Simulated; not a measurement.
# Charge state 0 of Be_Si in SiO2 (P3_121)

How does the lattice of SiO2 (P3_121) respond to Be_Si at charge 0, and which states lie at the filling edge? The model is a cell of 72 host atoms with 1 Si taken out and 1 Be put in.

Program: an electronic-structure code. Level of theory: plane-wave PAW DFT, r2SCAN; relaxation and single points of a defect supercell. Results are calculated unless marked as measured.

**1. The structure**

The cell holds 72 atoms: 23 Si, 48 O and 1 Be. Its edges and angles: a = 9.842 Å, b = 9.842 Å, c = 10.833 Å, α = 90.0°, β = 90.0°, γ = 120.0°. It derives from SiO2 (space group P3_121). Nearest the centre at fractional (0.266, 0.266, 0.500): Be10 at 0.00 Å, O9 at 1.61 Å, O14 at 1.61 Å, O16 at 1.62 Å, O4 at 1.62 Å, Si30 at 3.06 Å, Si38 at 3.06 Å, Si12 at 3.06 Å.

The host's dielectric constants go in as inputs: (2.49, 2.49, 2.52) for the electrons alone, (4.64, 4.64, 4.86) with the ions, computed on the host (DFPT, PBEsol, on the r2SCAN cell), and a cell off the functional's own equilibrium shifts the ionic part.

The cell's shortest repeat is 9.8 Å.

**2. Geometry, r2SCAN**

Random displacements of about 0.05 Å break the site symmetry at the start, so that the relaxation can reach a distorted minimum if there is one. Forces are taken at one point at (¼, ¼, ¼).

File q0.relax/input.yaml:

```yaml
crystal:
  lattice:
    - [9.84220413, 0.0, 0.0]
    - [-4.92110207, 8.52359881, 0.0]
    - [0.0, 0.0, 10.83306953]
  atoms:
    - { symbol: Si, position: [0.26551436, 0.26551436, 0.0] }
    - { symbol: Si, position: [0.0, 0.23448564, 0.33333333] }
    - { symbol: Si, position: [0.23448564, 0.0, 0.16666667] }
    - { symbol: O, position: [0.13451903, 0.2066065, 0.39229212] }
    - { symbol: O, position: [0.2933935, 0.42791253, 0.05895878] }
    - { symbol: O, position: [0.07208747, 0.36548097, 0.22562545] }
    - { symbol: O, position: [0.2066065, 0.13451903, 0.10770788] }
    - { symbol: O, position: [0.36548097, 0.07208747, 0.27437455] }
    - { symbol: O, position: [0.42791253, 0.2933935, 0.44104122] }
    - { symbol: Be, position: [0.26551436, 0.26551436, 0.5] }
    - { symbol: Si, position: [0.0, 0.23448564, 0.83333333] }
    - { symbol: Si, position: [0.23448564, 0.0, 0.66666667] }
    - { symbol: O, position: [0.13451903, 0.2066065, 0.89229212] }
    - { symbol: O, position: [0.2933935, 0.42791253, 0.55895878] }
    - { symbol: O, position: [0.07208747, 0.36548097, 0.72562545] }
    - { symbol: O, position: [0.2066065, 0.13451903, 0.60770788] }
    - { symbol: O, position: [0.36548097, 0.07208747, 0.77437455] }
    - { symbol: O, position: [0.42791253, 0.2933935, 0.94104122] }
    - { symbol: Si, position: [0.26551436, 0.76551436, 0.0] }
    - { symbol: Si, position: [0.0, 0.73448564, 0.33333333] }
    - { symbol: Si, position: [0.23448564, 0.5, 0.16666667] }
    - { symbol: O, position: [0.13451903, 0.7066065, 0.39229212] }
    - { symbol: O, position: [0.2933935, 0.92791253, 0.05895878] }
    - { symbol: O, position: [0.07208747, 0.86548097, 0.22562545] }
    - { symbol: O, position: [0.2066065, 0.63451903, 0.10770788] }
    - { symbol: O, position: [0.36548097, 0.57208747, 0.27437455] }
    - { symbol: O, position: [0.42791253, 0.7933935, 0.44104122] }
    - { symbol: Si, position: [0.26551436, 0.76551436, 0.5] }
    - { symbol: Si, position: [0.0, 0.73448564, 0.83333333] }
    - { symbol: Si, position: [0.23448564, 0.5, 0.66666667] }
    - { symbol: O, position: [0.13451903, 0.7066065, 0.89229212] }
    - { symbol: O, position: [0.2933935, 0.92791253, 0.55895878] }
    - { symbol: O, position: [0.07208747, 0.86548097, 0.72562545] }
    - { symbol: O, position: [0.2066065, 0.63451903, 0.60770788] }
    - { symbol: O, position: [0.36548097, 0.57208747, 0.77437455] }
    - { symbol: O, position: [0.42791253, 0.7933935, 0.94104122] }
    - { symbol: Si, position: [0.76551436, 0.26551436, 0.0] }
    - { symbol: Si, position: [0.5, 0.23448564, 0.33333333] }
    - { symbol: Si, position: [0.73448564, 0.0, 0.16666667] }
    - { symbol: O, position: [0.63451903, 0.2066065, 0.39229212] }
    - { symbol: O, position: [0.7933935, 0.42791253, 0.05895878] }
    - { symbol: O, position: [0.57208747, 0.36548097, 0.22562545] }
    - { symbol: O, position: [0.7066065, 0.13451903, 0.10770788] }
    - { symbol: O, position: [0.86548097, 0.07208747, 0.27437455] }
    - { symbol: O, position: [0.92791253, 0.2933935, 0.44104122] }
    - { symbol: Si, position: [0.76551436, 0.26551436, 0.5] }
    - { symbol: Si, position: [0.5, 0.23448564, 0.83333333] }
    - { symbol: Si, position: [0.73448564, 0.0, 0.66666667] }
    - { symbol: O, position: [0.63451903, 0.2066065, 0.89229212] }
    - { symbol: O, position: [0.7933935, 0.42791253, 0.55895878] }
    - { symbol: O, position: [0.57208747, 0.36548097, 0.72562545] }
    - { symbol: O, position: [0.7066065, 0.13451903, 0.60770788] }
    - { symbol: O, position: [0.86548097, 0.07208747, 0.77437455] }
    - { symbol: O, position: [0.92791253, 0.2933935, 0.94104122] }
    - { symbol: Si, position: [0.76551436, 0.76551436, 0.0] }
    - { symbol: Si, position: [0.5, 0.73448564, 0.33333333] }
    - { symbol: Si, position: [0.73448564, 0.5, 0.16666667] }
    - { symbol: O, position: [0.63451903, 0.7066065, 0.39229212] }
    - { symbol: O, position: [0.7933935, 0.92791253, 0.05895878] }
    - { symbol: O, position: [0.57208747, 0.86548097, 0.22562545] }
    - { symbol: O, position: [0.7066065, 0.63451903, 0.10770788] }
    - { symbol: O, position: [0.86548097, 0.57208747, 0.27437455] }
    - { symbol: O, position: [0.92791253, 0.7933935, 0.44104122] }
    - { symbol: Si, position: [0.76551436, 0.76551436, 0.5] }
    - { symbol: Si, position: [0.5, 0.73448564, 0.83333333] }
    - { symbol: Si, position: [0.73448564, 0.5, 0.66666667] }
    - { symbol: O, position: [0.63451903, 0.7066065, 0.89229212] }
    - { symbol: O, position: [0.7933935, 0.92791253, 0.55895878] }
    - { symbol: O, position: [0.57208747, 0.86548097, 0.72562545] }
    - { symbol: O, position: [0.7066065, 0.63451903, 0.60770788] }
    - { symbol: O, position: [0.86548097, 0.57208747, 0.77437455] }
    - { symbol: O, position: [0.92791253, 0.7933935, 0.94104122] }
  host:
    repeats: [2, 2, 2]
    atoms:
      - { symbol: Si, position: [0.53102872, 0.53102872, 0.0] }
      - { symbol: Si, position: [0.0, 0.46897128, 0.66666667] }
      # ... 7 more atoms of the perfect host
basis:
  ecutwfc: 500
  xc_grid: 2
hamiltonian:
  xc: r2scan
  pseudopotentials: { kind: paw, paw: { folder: soft_1 } }
kpoints:
  mp_grid: { grid: [1, 1, 1], shift: [0.25, 0.25, 0.25] }
scf:
  occupations: { method: fixed }
  max_iter: 100
output:
  forces: true
  charged_corrections:
    epsilon: [2.49, 2.49, 2.52]
    static_epsilon: [4.64, 4.64, 4.86]
    defect_position: [0.265514, 0.265514, 0.5]
relax:
  f_tol: 0.02
  max_steps: 80
  random_displacement: { amplitude: 0.05, seed: 5766 }
checkpoint:
  write: "../q0.relax.run"
  compress: false
  write_wavefunctions: true
  write_every: 100000
```

Run with:

```
> dft run input.yaml --threads 4 --pin off --max-ram 15073MiB --backend cpu --events-out ev --progress --plain --runs-dir out
```

Numbers of over 12 decimals in the logs are rounded to 6 here.

The log of the run:

```text
[... repeated set-up lines and file paths are left out, and long positions are rounded to six places ...]
Engine: dft, aarch64-unknown-linux-gnu
Pseudopotentials: kind: paw
Pseudopotential: Si, paw, valence charge 4, recommended cutoff 500 eV (meta_gga), soft_1/Si.paw
Pseudopotential: O, paw, valence charge 6, recommended cutoff 500 eV (meta_gga), soft_1/O.paw
Pseudopotential: Be, paw, valence charge 2, recommended cutoff 500 eV (meta_gga), soft_1/Be.paw
Functional definition: r2SCAN
  parameter k0 = 0.174
  parameter k1 = 0.065
  parameter a1 = 4.9479
  exchange = r2scan_x(k0 = k0, k1 = k1, a1 = a1)
  correlation = r2scan_c
Crystal: 72 atoms, lattice volume = 908.797 Å³
Basis set: ecut = 500 eV, 23025 PW (Γ), exchange–correlation on 144×144×160 points (8 copies of the dense FFT grid, shifted against one another)
Bands: 263, of which v1, the nominal top of the filled ones, is band 191 counted from 1 (190 counted from 0)
Symmetry: 1 space group operations
k-points: 1
Non-local potential: Si, projectors of the file, l = 0: 2, l = 1: 2, l = 2: 1
Non-local potential: O, projectors of the file, l = 0: 2, l = 1: 2, l = 2: 1
Non-local potential: Be, projectors of the file, l = 0: 2, l = 1: 2, l = 2: 1
PAW form: soft (Blöchl's): semilocal exchange-correlation on the pseudo side does not see the compensation charge
PAW frozen core: Si, regenerated for the run's functional (the file was generated under x = pbe(κ = 0.804, μ = 0.219515), c = pbe(β = 0.066725))
PAW frozen core: O, regenerated for the run's functional (the file was generated under x = pbe(κ = 0.804, μ = 0.219515), c = pbe(β = 0.066725))
PAW frozen core: Be, regenerated for the run's functional (the file was generated under x = pbe(κ = 0.804, μ = 0.219515), c = pbe(β = 0.066725))
PAW one-centre angular grid: Si, 302 points (default); XC on 160 Gauss nodes
PAW one-centre angular grid: O, 302 points (default); XC on 160 Gauss nodes
PAW one-centre angular grid: Be, 302 points (default); XC on 224 Gauss nodes
Initial density: superposition of atomic densities (chi_scale 0.1, normalization cell, long waves kept (reshape's long-wave potential 0.12 eV rms))
Initial wavefunctions: pseudopotential atomic-orbital guess
Functional: x = r2scan, c = r2scan; τ floored in thin density (d = 2e-4 eV/Å³)
SCF iter   1: F=—  HF=-42194.875385 eV  |F-HF|=—  |Δ(HF+E_count)|=         —  Δρ=1.31e-1  dr2=1.42e2  dr2_τ=1.61e1  ethr=3.10e-3  ⟨swp⟩=5.0  Hψ=857  notcnv=0  defer=69
preconditioner: auto → Resta (q_TF=auto, 2.361 Å⁻¹)  ε∞=2.6  [insulator: Δε(μ)=0.223 eV  Ē_g=19.124 eV  n_scr=212 (ndim 8)  ℏωp=24.1 eV  f_vac=0.005  ε∞_Penn≈2.6]
SCF iter   2: F=—  HF=-42165.405814 eV  |F-HF|=—  |Δ(HF+E_count)|=    2.95e1  Δρ=6.07e-2  dr2=2.88e1  dr2_τ=4.04e0  ethr=3.10e-3  ⟨swp⟩=4.0  Hψ=616  notcnv=0  defer=67
SCF iter   3: F=—  HF=-42170.245227 eV  |F-HF|=—  |Δ(HF+E_count)|=    4.84e0  Δρ=5.07e-2  dr2=2.12e1  dr2_τ=2.20e0  ethr=3.10e-3  ⟨swp⟩=4.0  Hψ=567  notcnv=0  defer=70
SCF iter   4: F=—  HF=-42167.589600 eV  |F-HF|=—  |Δ(HF+E_count)|=    2.66e0  Δρ=3.93e-2  dr2=1.56e1  dr2_τ=7.32e-1  ethr=3.10e-3  ⟨swp⟩=2.0  Hψ=443  notcnv=0  defer=68
SCF iter   5: F=—  HF=-42167.423657 eV  |F-HF|=—  |Δ(HF+E_count)|=   1.66e-1  Δρ=3.03e-2  dr2=9.44e0  dr2_τ=5.69e-1  ethr=3.10e-3  ⟨swp⟩=2.0  Hψ=376  notcnv=0  defer=70
SCF iter   6: F=—  HF=-42167.376799 eV  |F-HF|=—  |Δ(HF+E_count)|=   4.69e-2  Δρ=3.55e-2  dr2=1.20e1  dr2_τ=5.22e-1  ethr=2.47e-3  ⟨swp⟩=2.0  Hψ=345  notcnv=0  defer=70
SCF iter   7: F=—  HF=-42168.146610 eV  |F-HF|=—  |Δ(HF+E_count)|=   7.70e-1  Δρ=4.03e-2  dr2=1.88e1  dr2_τ=7.24e-1  ethr=2.47e-3  ⟨swp⟩=2.0  Hψ=370  notcnv=0  defer=70
SCF iter   8: F=—  HF=-42166.824680 eV  |F-HF|=—  |Δ(HF+E_count)|=    1.32e0  Δρ=2.54e-2  dr2=8.31e0  dr2_τ=2.97e-1  ethr=2.47e-3  ⟨swp⟩=2.0  Hψ=344  notcnv=0  defer=69
SCF iter   9: F=—  HF=-42166.439195 eV  |F-HF|=—  |Δ(HF+E_count)|=   3.85e-1  Δρ=1.20e-2  dr2=1.32e0  dr2_τ=8.44e-2  ethr=2.18e-3  ⟨swp⟩=2.0  Hψ=272  notcnv=0  defer=67
SCF iter  10: F=—  HF=-42166.390806 eV  |F-HF|=—  |Δ(HF+E_count)|=   4.84e-2  Δρ=7.29e-3  dr2=4.46e-1  dr2_τ=2.48e-2  ethr=3.46e-4  ⟨swp⟩=2.0  Hψ=197  notcnv=0  defer=67
SCF iter  11: F=—  HF=-42166.409158 eV  |F-HF|=—  |Δ(HF+E_count)|=   1.84e-2  Δρ=1.15e-2  dr2=1.73e0  dr2_τ=7.07e-2  ethr=1.17e-4  ⟨swp⟩=2.0  Hψ=197  notcnv=0  defer=70  recentre
SCF iter  12: F=—  HF=-42166.490495 eV  |F-HF|=—  |Δ(HF+E_count)|=   8.13e-2  Δρ=1.89e-2  dr2=3.60e0  dr2_τ=1.32e-1  ethr=1.17e-4  ⟨swp⟩=2.0  Hψ=297  notcnv=0  defer=70
SCF iter  13: F=—  HF=-42166.473368 eV  |F-HF|=—  |Δ(HF+E_count)|=   1.71e-2  Δρ=1.25e-2  dr2=1.57e0  dr2_τ=4.83e-2  ethr=1.17e-4  ⟨swp⟩=2.0  Hψ=272  notcnv=0  defer=70
SCF iter  14: F=—  HF=-42166.390165 eV  |F-HF|=—  |Δ(HF+E_count)|=   8.32e-2  Δρ=7.97e-3  dr2=7.56e-1  dr2_τ=2.31e-2  ethr=1.17e-4  ⟨swp⟩=2.0  Hψ=197  notcnv=0  defer=70
SCF iter  15: F=—  HF=-42166.379503 eV  |F-HF|=—  |Δ(HF+E_count)|=   1.07e-2  Δρ=4.65e-3  dr2=2.11e-1  dr2_τ=7.22e-3  ethr=1.17e-4  ⟨swp⟩=1.0  Hψ=196  notcnv=0  defer=67
SCF iter  16: F=—  HF=-42166.372812 eV  |F-HF|=—  |Δ(HF+E_count)|=   6.69e-3  Δρ=1.40e-3  dr2=1.60e-2  dr2_τ=5.68e-4  ethr=5.51e-5  ⟨swp⟩=2.0  Hψ=197  notcnv=0  defer=67
SCF iter  17: F=—  HF=-42166.372311 eV  |F-HF|=—  |Δ(HF+E_count)|=   5.02e-4  Δρ=1.01e-3  dr2=6.81e-3  dr2_τ=3.91e-4  ethr=4.20e-6  ⟨swp⟩=2.0  Hψ=197  notcnv=0  defer=68
SCF iter  18: F=—  HF=-42166.373109 eV  |F-HF|=—  |Δ(HF+E_count)|=   7.99e-4  Δρ=1.05e-3  dr2=1.37e-2  dr2_τ=5.83e-4  ethr=1.78e-6  ⟨swp⟩=2.0  Hψ=264  notcnv=0  defer=68
SCF iter  19: F=—  HF=-42166.372873 eV  |F-HF|=—  |Δ(HF+E_count)|=   2.36e-4  Δρ=3.30e-4  dr2=8.73e-4  dr2_τ=4.95e-5  ethr=1.78e-6  ⟨swp⟩=1.0  Hψ=196  notcnv=0  defer=68
SCF iter  20: F=—  HF=-42166.373009 eV  |F-HF|=—  |Δ(HF+E_count)|=   1.36e-4  Δρ=8.10e-4  dr2=7.99e-3  dr2_τ=2.63e-4  ethr=2.29e-7  ⟨swp⟩=1.0  Hψ=196  notcnv=0  defer=69  recentre
SCF iter  21: F=—  HF=-42166.373074 eV  |F-HF|=—  |Δ(HF+E_count)|=   6.48e-5  Δρ=1.00e-3  dr2=1.12e-2  dr2_τ=3.70e-4  ethr=2.29e-7  ⟨swp⟩=2.0  Hψ=342  notcnv=0  defer=69
SCF iter  22: F=—  HF=-42166.372874 eV  |F-HF|=—  |Δ(HF+E_count)|=   2.00e-4  Δρ=8.16e-5  dr2=6.81e-5  dr2_τ=1.61e-6  ethr=2.29e-7  ⟨swp⟩=1.0  Hψ=196  notcnv=0  defer=69
SCF iter  23: F=—  HF=-42166.372877 eV  |F-HF|=—  |Δ(HF+E_count)|=   3.42e-6  Δρ=5.22e-5  dr2=2.56e-5  dr2_τ=1.25e-6  ethr=1.78e-8  ⟨swp⟩=2.0  Hψ=197  notcnv=0  defer=69
SCF iter  24: F=-42166.372877 eV  HF=-42166.372878 eV  |F-HF|=9.48e-7  |Δ(HF+E_count)|=   5.37e-7  Δρ=2.15e-5  dr2=2.49e-6  dr2_τ=2.25e-7  ethr=2.62e-9  ⟨swp⟩=3.0  Hψ=753  notcnv=0
[...]
relax step   7: F+E_penalty+E_count = -42169.30555240 eV  Δ(F+E_penalty+E_count) = +4.139e-5 eV  max|allowed force component| = 2.158e-2 eV/Å  Δτ_max = 0.0179 Å  (15 SCF iters, rejected (line search))
relax step   8: F+E_penalty+E_count = -42169.30559379 eV  Δ(F+E_penalty+E_count) = -4.751e-9 eV  max|allowed force component| = 2.523e-2 eV/Å  Δτ_max = 0.0000 Å  (18 SCF iters, accepted)
relax step   9: F+E_penalty+E_count = -42169.30555606 eV  Δ(F+E_penalty+E_count) = +3.773e-5 eV  max|allowed force component| = 2.156e-2 eV/Å  Δτ_max = 0.0178 Å  (15 SCF iters, rejected (line search))
SCF iter   1: F=—  HF=-42169.303320 eV  |F-HF|=—  |Δ(HF+E_count)|=         —  Δρ=8.18e-4  dr2=4.63e-3  dr2_τ=4.75e-2  ethr=1.43e-5  ⟨swp⟩=5.0  Hψ=523  notcnv=0  defer=70
SCF iter   2: F=—  HF=-42169.309249 eV  |F-HF|=—  |Δ(HF+E_count)|=   5.93e-3  Δρ=3.86e-3  dr2=1.68e-1  dr2_τ=6.27e-3  ethr=1.21e-6  ⟨swp⟩=2.0  Hψ=442  notcnv=0  defer=70
SCF iter   3: F=—  HF=-42169.315304 eV  |F-HF|=—  |Δ(HF+E_count)|=   6.05e-3  Δρ=6.95e-3  dr2=5.71e-1  dr2_τ=2.07e-2  ethr=1.21e-6  ⟨swp⟩=2.0  Hψ=345  notcnv=0  defer=70  recentre
SCF iter   4: F=—  HF=-42169.306309 eV  |F-HF|=—  |Δ(HF+E_count)|=   8.99e-3  Δρ=1.99e-3  dr2=4.06e-2  dr2_τ=1.91e-3  ethr=1.21e-6  ⟨swp⟩=2.0  Hψ=344  notcnv=0  defer=70
SCF iter   5: F=—  HF=-42169.305893 eV  |F-HF|=—  |Δ(HF+E_count)|=   4.16e-4  Δρ=1.37e-3  dr2=1.74e-2  dr2_τ=7.87e-4  ethr=1.21e-6  ⟨swp⟩=2.0  Hψ=295  notcnv=0  defer=67
SCF iter   6: F=—  HF=-42169.305608 eV  |F-HF|=—  |Δ(HF+E_count)|=   2.85e-4  Δρ=5.95e-4  dr2=3.39e-3  dr2_τ=6.48e-5  ethr=1.21e-6  ⟨swp⟩=1.0  Hψ=196  notcnv=0  defer=67
SCF iter   7: F=—  HF=-42169.305517 eV  |F-HF|=—  |Δ(HF+E_count)|=   9.11e-5  Δρ=1.34e-4  dr2=7.57e-5  dr2_τ=5.97e-6  ethr=8.86e-7  ⟨swp⟩=1.0  Hψ=196  notcnv=0  defer=67
SCF iter   8: F=—  HF=-42169.306290 eV  |F-HF|=—  |Δ(HF+E_count)|=   7.73e-4  Δρ=6.57e-5  dr2=2.48e-5  dr2_τ=1.79e-6  ethr=1.98e-8  ⟨swp⟩=2.0  Hψ=199  notcnv=0  defer=67
SCF iter   9: F=—  HF=-42169.306290 eV  |F-HF|=—  |Δ(HF+E_count)|=   1.81e-7  Δρ=4.16e-5  dr2=1.40e-5  dr2_τ=5.37e-7  ethr=6.50e-9  ⟨swp⟩=1.0  Hψ=196  notcnv=0  defer=67
SCF iter  10: F=—  HF=-42169.306290 eV  |F-HF|=—  |Δ(HF+E_count)|=   1.84e-7  Δρ=2.38e-5  dr2=4.74e-6  dr2_τ=1.64e-7  ethr=3.66e-9  ⟨swp⟩=1.0  Hψ=196  notcnv=0  defer=67
SCF iter  11: F=—  HF=-42169.306290 eV  |F-HF|=—  |Δ(HF+E_count)|=  5.89e-10  Δρ=6.24e-6  dr2=2.83e-7  dr2_τ=1.34e-8  ethr=1.24e-9  ⟨swp⟩=1.0  Hψ=196  notcnv=0  defer=67
SCF iter  12: F=—  HF=-42169.306290 eV  |F-HF|=—  |Δ(HF+E_count)|=   1.80e-8  Δρ=4.92e-6  dr2=2.91e-7  dr2_τ=1.35e-8  ethr=7.40e-11  ⟨swp⟩=2.0  Hψ=325  notcnv=0  defer=67
SCF iter  13: F=—  HF=-42169.306290 eV  |F-HF|=—  |Δ(HF+E_count)|=   3.40e-8  Δρ=1.47e-5  dr2=2.57e-6  dr2_τ=9.23e-8  ethr=7.40e-11  ⟨swp⟩=2.0  Hψ=199  notcnv=0  defer=67  recentre
SCF iter  14: F=—  HF=-42169.306290 eV  |F-HF|=—  |Δ(HF+E_count)|=   3.85e-8  Δρ=4.03e-6  dr2=1.92e-7  dr2_τ=8.90e-9  ethr=7.40e-11  ⟨swp⟩=1.0  Hψ=196  notcnv=0  defer=67
SCF iter  15: F=-42169.306290 eV  HF=-42169.306290 eV  |F-HF|=3.54e-9  |Δ(HF+E_count)|=   1.41e-9  Δρ=7.65e-7  dr2=5.61e-9  dr2_τ=2.12e-10  ethr=2.62e-11  ⟨swp⟩=3.0  Hψ=600  notcnv=0
SCF 10 converged in 15 iterations: F = -42169.306290 eV  dr2 = 5.61e-9
relax step  10: F+E_penalty+E_count = -42169.30628995 eV  Δ(F+E_penalty+E_count) = -6.962e-4 eV  max|allowed force component| = 1.161e-2 eV/Å  Δτ_max = 0.0089 Å  (15 SCF iters, accepted)
NSCF: frozen V_eff on 1 k-points
the band table was solved once a step of the walk had ended and its energy, with any forces and stress, was formed, with the checks that follow a solve (1454 applications of the Hamiltonian). They found nothing against the state; [...]
iter 1 solved again at ethr=1.50e-12 eV; its pass at ethr=3.10e-3 eV (dr2=5.74e-9 eV) is discarded
SCF iter   1: F=—  HF=-42169.306290 eV  |F-HF|=—  |Δ(HF+E_count)|=         —  Δρ=7.67e-7  dr2=5.62e-9  dr2_τ=2.13e-10  ethr=1.50e-12  ⟨swp⟩=2.0  Hψ=908  notcnv=0
SCF iter   2: F=—  HF=-42169.306290 eV  |F-HF|=—  |Δ(HF+E_count)|=   1.18e-8  Δρ=7.48e-6  dr2=6.08e-7  dr2_τ=2.27e-8  ethr=1.47e-12  ⟨swp⟩=3.0  Hψ=605  notcnv=0  recentre
SCF iter   3: F=-42169.306290 eV  HF=-42169.306290 eV  |F-HF|=1.64e-8  |Δ(HF+E_count)|=   1.14e-8  Δρ=1.31e-6  dr2=1.96e-8  dr2_τ=7.91e-10  ethr=1.47e-12  ⟨swp⟩=2.0  Hψ=611  notcnv=0
SCF 11 converged in 3 iterations: F = -42169.306290 eV  dr2 = 1.96e-8
NSCF: frozen V_eff on 1 k-points
the band table was solved once a step of the walk had ended and its energy, with any forces and stress, was formed, with the checks that follow a solve (917 applications of the Hamiltonian). They found nothing against the state; [...]
SCF converged after 3 iterations
Free energy (F): -42169.306290 eV
Harris-Foulkes:  -42169.306290 eV  (|F-HF|=1.64e-8)
Internal energy: -42169.306290 eV  (E = F + TS)
E sigma→0 (E₀):  -42169.306290 eV
Fermi energy:    2.099703 eV
--- Per-component energies (eV) ---
  E_band       = -1977.983309
  E_kinetic    = 9363.203494
  E_local      = -23406.365118  (includes V_loc(G=0)·N_el)
  E_nonlocal   = 2975.416615
  E_hartree    = 8576.426200
  E_xc         = -4682.591482
  E_vxc        = -6186.957869  (∫ρ·V_xc dr)
  E_paw        = -19942.454631  (= ΣΔE_a)
  E_vpaw       = -2264.489661  (= ΣTr[D̂ρ^β])
  E_aug_tail   = 0.013687  (compensation charges beyond the density's cutoff)
  E_vtau       = 388.343105  (kinetic-family band-sum trace: ∫τ·v_τ [+ j·A + Jᵃ·Aᵃ] dr)
  E_ewald      = -15049.651892
  E_core_change = -3.303162  (= ΣΔE_core)
  E_smearing   = -0.000000  (= −TS)
  E_closure    = 0.000000  (closes the sum)
  Σ components = -42169.306290   (vs F -42169.306290, Δ=0.00e0)
--- Forces (eV/Å), atoms counted from 1 ---
  atom   1  Si     0.00245448    -0.00041510    -0.00087027
  atom   2  Si    -0.00546717     0.00113877     0.00009047
  [... 1 atom left out ...]
  atom   4  O     -0.00297923    -0.00155024    -0.00369488
  [... 4 atoms left out ...]
  atom   9  O     -0.00051381     0.00468187     0.00448844
  atom  10  Be     0.00257183    -0.00143640     0.00735317
  [... 1 atom left out ...]
  atom  12  Si     0.00168867    -0.00029442    -0.00338795
  [... 1 atom left out ...]
  atom  14  O      0.00109381     0.00605047     0.00493501
  [... 1 atom left out ...]
  atom  16  O      0.00026147    -0.00239395    -0.00173157
  [... 13 atoms left out ...]
  atom  30  Si     0.00134684    -0.00076334    -0.01166812
  [... 1 atom left out ...]
  atom  32  O      0.00039754    -0.00129811     0.00005522
  [... 5 atoms left out ...]
  atom  38  Si     0.00039474     0.00024041    -0.00157476
  [... 34 atoms left out ...]
  max |Σ_I F_I| component: 6.97e-4 eV/Å
--- Band table (eV) ---
  k-point 0: bands = ["-18.3521", "-18.2110", "-18.1839", "-18.1294", [... 255 left out ...] "14.8222", "14.8570", "14.9240", "14.9640"]
--- Relaxed structure (10 steps of the walk, 8 accepted, 0 SCFs on fresh bases) ---
  F+E_penalty+E_count = -42169.30628995 eV   max|allowed force component| = 1.161e-2 eV/Å
  atoms:
    - { symbol: Si, position: [0.264725, 0.264494, 9.714613042868935e-5] }
    - { symbol: Si, position: [0.001999, 0.232384, 0.336232] }
    [... 1 atom left out ...]
    - { symbol: O, position: [0.137690, 0.206546, 0.394283] }
    [... 4 atoms left out ...]
    - { symbol: O, position: [0.428682, 0.292559, 0.445447] }
    - { symbol: Be, position: [0.267149, 0.267278, 0.500642] }
    [... 1 atom left out ...]
    - { symbol: Si, position: [0.233373, 0.002485, 0.664613] }
    [... 1 atom left out ...]
    - { symbol: O, position: [0.291383, 0.429097, 0.554652] }
    [... 1 atom left out ...]
    - { symbol: O, position: [0.207960, 0.139163, 0.607975] }
    [... 13 atoms left out ...]
    - { symbol: Si, position: [0.232873, 0.496944, 0.664315] }
    [... 1 atom left out ...]
    - { symbol: O, position: [0.291182, 0.925796, 0.559375] }
    [... 5 atoms left out ...]
    - { symbol: Si, position: [0.496215, 0.233299, 0.336088] }
    [... 34 atoms left out ...]
```

Run time: 5 min. Hardware: 4 threads of Arm Neoverse V1, shared host; peak memory 2.1 GiB; 19 min of CPU time.

[end of part 1 of 2]

[Logs are printed without paths, hosts, clocks, repeated set-up lines and the standing remarks that a program may print on its own settings, such as how far it seeks lower states.]

[Hosts, paths, dates, database ids (printed as entryN), source tags and the programs' standing remarks are cut or masked in the printed files.]

[A defect's name tells the site on which it was built; relaxed atoms can leave that site.]

[For some hosts the program warned that the k-mesh of the response run may be too coarse for force constants and the static dielectric constant; such warnings are not shown here.]
